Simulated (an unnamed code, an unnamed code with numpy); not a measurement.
# Band extrema and thermoelectric coefficients of MgO (Periclase), part 2 of 2

Aim: where do the bands of MgO (Periclase) have their extrema, how heavy are electrons and holes, and what Seebeck coefficient follows?

unnamed code; DFT PBEsol, scalar-relativistic, plane waves, PAW.

So far, gap on the ground-state mesh (eV): step 2 (a first look on a coarse mesh) 4.60; step 5 (k-mesh 10×10×10, smearing width 0.01 eV, other band count) 4.60.

The database entry behind the starting cell differs from later determinations by our own check (about 0.1 % long), so it need not match the best structure at ambient conditions.

### 6. Boltzmann transport at constant relaxation time

Boltzmann transport with one relaxation time: doping only moves the chemical potential, and τ drops out of the Seebeck and Hall coefficients.

This step: DFT PBEsol, scalar-relativistic, plane waves, PAW (unnamed code with numpy post-processing).

This step gave:

```yaml
hole_density_of_states_mass_at_300_k: 5.1 m_e, all valleys
electron_density_of_states_mass_at_300_k: 0.347 m_e, all valleys; rough where light
gap_used: 4.600 eV
```

Rigid bands, constant relaxation time; rows that the mesh does not resolve are left out; x, y and z agree. Transport, by row, the first 40 of 46 rows:

```
T (K)  doping (cm^-3, + holes)  mu - E_VBM (eV)  S x (uV/K)  sigma/tau x (1/(Ω m s))  kappa_e/tau x (W/(m K s))  S² sigma/tau x (W/(m K² s))  R_H, B along z (cm³/C)  Lorenz number (1e-8 V²/K²)  conductivity mass (m_e)  minority/majority carriers  mean S with tau ~ 1/DOS (uV/K)
  300                 -1.00e21            5.475       -11.8                  5.64e19                    4.16e14                       7.82e9                -0.00625                        2.46                      0.5                    3.10e-93                            -4.5
  300                 -3.00e20            5.032       -24.7                  2.03e19                    1.48e14                      1.24e10                 -0.0208                        2.42                    0.416                    2.80e-85                            -9.5
  300                 -1.00e20            4.817       -48.5                  7.46e18                    5.23e13                      1.76e10                 -0.0624                        2.33                    0.378                    3.50e-81                           -31.1
  300                 -3.00e19            4.695       -99.7                  2.35e18                    1.51e13                      2.34e10                  -0.208                        2.15                     0.36                    1.30e-78                           -69.6
  300                 -3.00e18            4.592      -265.7                  2.40e17                    1.36e12                      1.69e10                   -2.08                        1.89                    0.353                    7.00e-76                          -225.6
  300                 -1.00e18             4.56      -357.5                  8.00e16                    4.46e11                      1.02e10                   -6.26                        1.86                    0.352                    7.20e-75                          -315.5
  300                 -1.00e17            4.499      -554.6                  8.00e15                    4.43e10                       2.46e9                   -62.6                        1.85                    0.352                    7.70e-73                          -511.6
  300                  1.00e17            0.206         908                  1.24e15                     6.90e9                       1.02e9                    82.6                        1.85                     2.27                    7.80e-73                           859.8
  300                  1.00e18           0.1465       709.6                  1.24e16                    6.90e10                       6.26e9                    8.26                        1.85                     2.27                    7.80e-75                           661.5
  300                  3.00e18            0.118         615                  3.73e16                    2.07e11                      1.41e10                    2.75                        1.85                     2.27                    8.60e-76                           566.9
  300                  1.00e19           0.0867       511.4                  1.24e17                    6.91e11                      3.25e10                   0.826                        1.85                     2.27                    7.70e-77                           463.5
  300                  3.00e19           0.0577       417.2                  3.73e17                    2.08e12                      6.50e10                   0.275                        1.86                     2.26                    8.30e-78                           369.8
  300                  1.00e20           0.0245         315                  1.25e18                    6.99e12                      1.24e11                   0.082                        1.87                     2.26                    6.90e-79                           269.4
  300                  3.00e20          -0.0099       224.8                  3.75e18                    2.15e13                      1.90e11                   0.027                        1.91                     2.25                    6.10e-80                             183
  300                  1.00e21          -0.0607       135.2                  1.25e19                    7.68e13                      2.29e11                  0.0079                        2.05                     2.25                    2.60e-81                           100.5
  600                 -1.00e21            5.471       -24.3                  5.64e19                    8.17e14                      3.32e10                -0.00624                        2.41                      0.5                    9.40e-47                              -9
  600                 -3.00e20            5.027       -48.8                  2.02e19                    2.83e14                      4.82e10                 -0.0208                        2.33                    0.418                    1.70e-42                           -22.7
  600                 -1.00e20            4.806       -92.9                  7.35e18                    9.54e13                      6.35e10                 -0.0625                        2.16                    0.383                    3.60e-40                           -60.7
  600                 -3.00e19            4.672      -168.4                  2.30e18                    2.72e13                      6.51e10                  -0.208                        1.98                    0.368                    1.60e-38                            -128
  600                 -1.00e19            4.592      -253.1                  7.76e17                    8.78e12                      4.97e10                  -0.625                        1.89                    0.363                    2.30e-37                          -209.3
  600                 -3.00e18            4.521      -353.2                  2.34e17                    2.59e12                      2.91e10                   -2.08                        1.85                    0.362                    3.00e-36                          -307.9
  600                 -1.00e18            4.462      -446.8                  7.80e16                    8.61e11                      1.56e10                   -6.25                        1.84                    0.361                    2.80e-35                            -401
  600                 -1.00e17            4.342      -644.7                  7.80e15                    8.59e10                       3.24e9                   -62.5                        1.83                    0.361                    2.90e-33                          -598.7
  600                  1.00e17           0.4679       998.3                  1.23e15                    1.39e10                       1.23e9                      78                        1.88                     2.29                    2.90e-33                           948.8
  600                  1.00e18           0.3489       799.9                  1.23e16                    1.39e11                       7.89e9                     7.8                        1.88                     2.29                    2.90e-35                           750.4
  600                  3.00e18            0.292       705.2                  3.70e16                    4.17e11                      1.84e10                     2.6                        1.88                     2.29                    3.20e-36                           655.7
  600                  1.00e19           0.2296       601.5                  1.23e17                    1.39e12                      4.46e10                   0.779                        1.88                     2.29                    2.90e-37                           552.1
  600                  3.00e19           0.1724         507                  3.70e17                    4.17e12                      9.51e10                    0.26                        1.88                     2.29                    3.20e-38                           457.7
  600                  1.00e20           0.1087       403.9                  1.23e18                    1.40e13                      2.01e11                  0.0778                        1.89                     2.29                    2.80e-39                           354.9
  600                  3.00e20           0.0478         311                  3.69e18                    4.23e13                      3.57e11                  0.0258                        1.91                     2.29                    2.80e-40                             263
  600                  1.00e21          -0.0284       213.4                  1.23e19                    1.45e14                      5.59e11                 0.00764                        1.97                      2.3                    2.00e-41                           167.9
  900                 -3.00e20            5.017       -72.2                  2.00e19                    4.02e14                      1.04e11                 -0.0209                        2.24                    0.423                    4.40e-28                           -37.1
  900                 -1.00e20            4.788      -129.8                  7.21e18                    1.33e14                      1.21e11                 -0.0626                        2.05                    0.391                    2.50e-26                           -88.5
  900                 -3.00e19            4.634      -215.7                  2.24e18                    3.85e13                      1.04e11                  -0.209                        1.91                    0.378                    6.00e-25                          -169.7
  900                 -1.00e19            4.531      -304.6                  7.54e17                    1.26e13                      6.99e10                  -0.626                        1.86                    0.374                    6.90e-24                          -256.7
  900                 -3.00e18            4.431      -406.2                  2.27e17                    3.76e12                      3.75e10                   -2.09                        1.84                    0.372                    8.40e-23                          -357.6
  900                 -1.00e18            4.343      -500.3                  7.58e16                    1.25e12                      1.90e10                   -6.26                        1.83                    0.372                    7.70e-22                          -451.4
  900                 -1.00e17            4.164      -698.4                  7.58e15                    1.25e11                       3.70e9                   -62.6                        1.83                    0.372                    7.80e-20                          -649.4
  900                  1.00e17           0.7518        1054                  1.21e15                    2.07e10                       1.34e9                    74.7                         1.9                     2.33                    7.80e-20                           999.9
  900                  1.00e18           0.5732       855.7                  1.21e16                    2.07e11                       8.84e9                    7.47                         1.9                     2.33                    7.80e-22                           801.5
```

Mean of the diagonal. The Seebeck coefficient by p-type doping:

```
p-type doping (cm^-3)  300 K (μV/K)  600 K (μV/K)  900 K (μV/K)
               1.0e17           908           998          1054
               1.0e18           710           800           856
               3.0e18           615           705           761
               1.0e19           511           602           657
               3.0e19           417           507           563
               1.0e20           315           404           459
               3.0e20           225           311           366
               1.0e21           135           213           266
```

Table of density of states by energy, zero at the valence-band maximum; read off at these points:

```
energy (eV)  density of states (states/eV/cell)
      -1.50                                 1.6
      -1.25                                2.52
      -1.00                                2.69
      -0.75                                2.88
      -0.50                                1.62
      -0.25                               0.874
       0.00                              0.0955
       0.25                                   0
       0.50                                   0
       0.75                                   0
       1.00                                   0
       1.25                                   0
       1.50                                   0
       1.75                                   0
       2.00                                   0
       2.25                                   0
       2.50                                   0
       2.75                                   0
       3.00                                   0
       3.25                                   0
       3.50                                   0
       3.75                                   0
       4.00                                   0
       4.25                                   0
       4.50                                   0
       4.75                              0.0107
       5.00                                0.02
       5.25                              0.0305
       5.50                               0.041
       5.75                              0.0482
       6.00                              0.0605
```

Settings: bands on 20×20×20 points, 1607 star functions (5 a point), sums on 120×120×120; no shift of the gap.

The thermal density-of-states mass of electrons, 0.35 mₑ, agrees with 0.34 mₑ from the curvature and the valley count.

### 7. Results

```
gap                                                      : 4.600 eV, direct
valence-band maximum                                     : Γ
conduction-band minimum                                  : Γ
electron masses (mₑ)                                     : 0.34, 0.34, 0.34
hole masses along [100], from the top branch down (mₑ)   : 2.09, 2.09, 0.381
hole masses along [111], from the top branch down (mₑ)   : 3.61, 3.61, 0.33
Seebeck coefficient at 300 K, p-type 1e19 cm⁻³ (x, y, z) : 511, 511, 511 µV/K
```

MgO (Periclase) has a direct gap of 4.60 eV at this level, from Γ to Γ, with conductivity masses of 0.34 mₑ (from the curvature) for electrons and 2.3 mₑ (thermal average) for holes. The conduction valley is nearly isotropic. The valence top is 3-fold degenerate, so holes have several branches whose masses depend on direction. At 1e20 cm⁻³ and 300 K the power factor over τ is larger for holes, by a factor of 7.0; equal relaxation times are assumed, which favours heavy bands. Between 1e17 and 1e18 cm⁻³ the Seebeck coefficient of holes falls by 198 µV/K, the (k/e) ln 10 = 198 µV/K a decade of a non-degenerate gas. Semilocal functionals usually give gaps that are too small, and light masses that are too light along with them. Without spin–orbit coupling the valence top is threefold; the coupling would split off one band and change the heavy-hole masses. Heavy hole masses rest on level differences of a few meV, which the changing plane-wave count disturbs at this cutoff; they can be off by a quarter.

Calculation against experiment:

| quantity | measured | PBEsol |
| --- | --- | --- |
| band gap (least gap) (eV) | 7.83 | 4.60 (-3.23 eV) |

Measured values from arxiv:0908.1581 (2009).

**Verdict.** The band gap is off by -3.23 eV: a clear miss. Local and semilocal functionals usually give gaps below the measured ones. Zero-point and thermal motion shift the measured gap.

Wall times in the study that this comes from, which may hold more runs than are used here (unnamed code, PBEsol, MgO, 2 atoms, cutoff 420 eV), all on 8 threads of Intel Xeon at 2.70GHz, shared host:

| run | k-mesh | dense mesh | wall time |
| --- | --- | --- | --- |
| SCF | 8×8×8 | – | 0.45 s |
| SCF | 10×10×10 | – | 0.49 s |
| SCF, dense-mesh levels and bands, from a saved state | 10×10×10 | 20×20×20 | 0.89 s |
| SCF and states at listed k-points, from a saved state | 10×10×10 | – | 0.7 s |

Each time is that of one step. Some steps read the files of earlier runs, which need not all be listed here.

[Launcher and loader lines and one remark on files are left out of these logs.]

[Logs are printed without paths, hosts, clocks, repeated set-up lines and the standing remarks that a program may print on its own settings, such as how far it seeks lower states.]

[Hosts, paths, dates, database ids (printed as entryN), source tags and the programs' standing remarks are cut or masked in the printed files.]
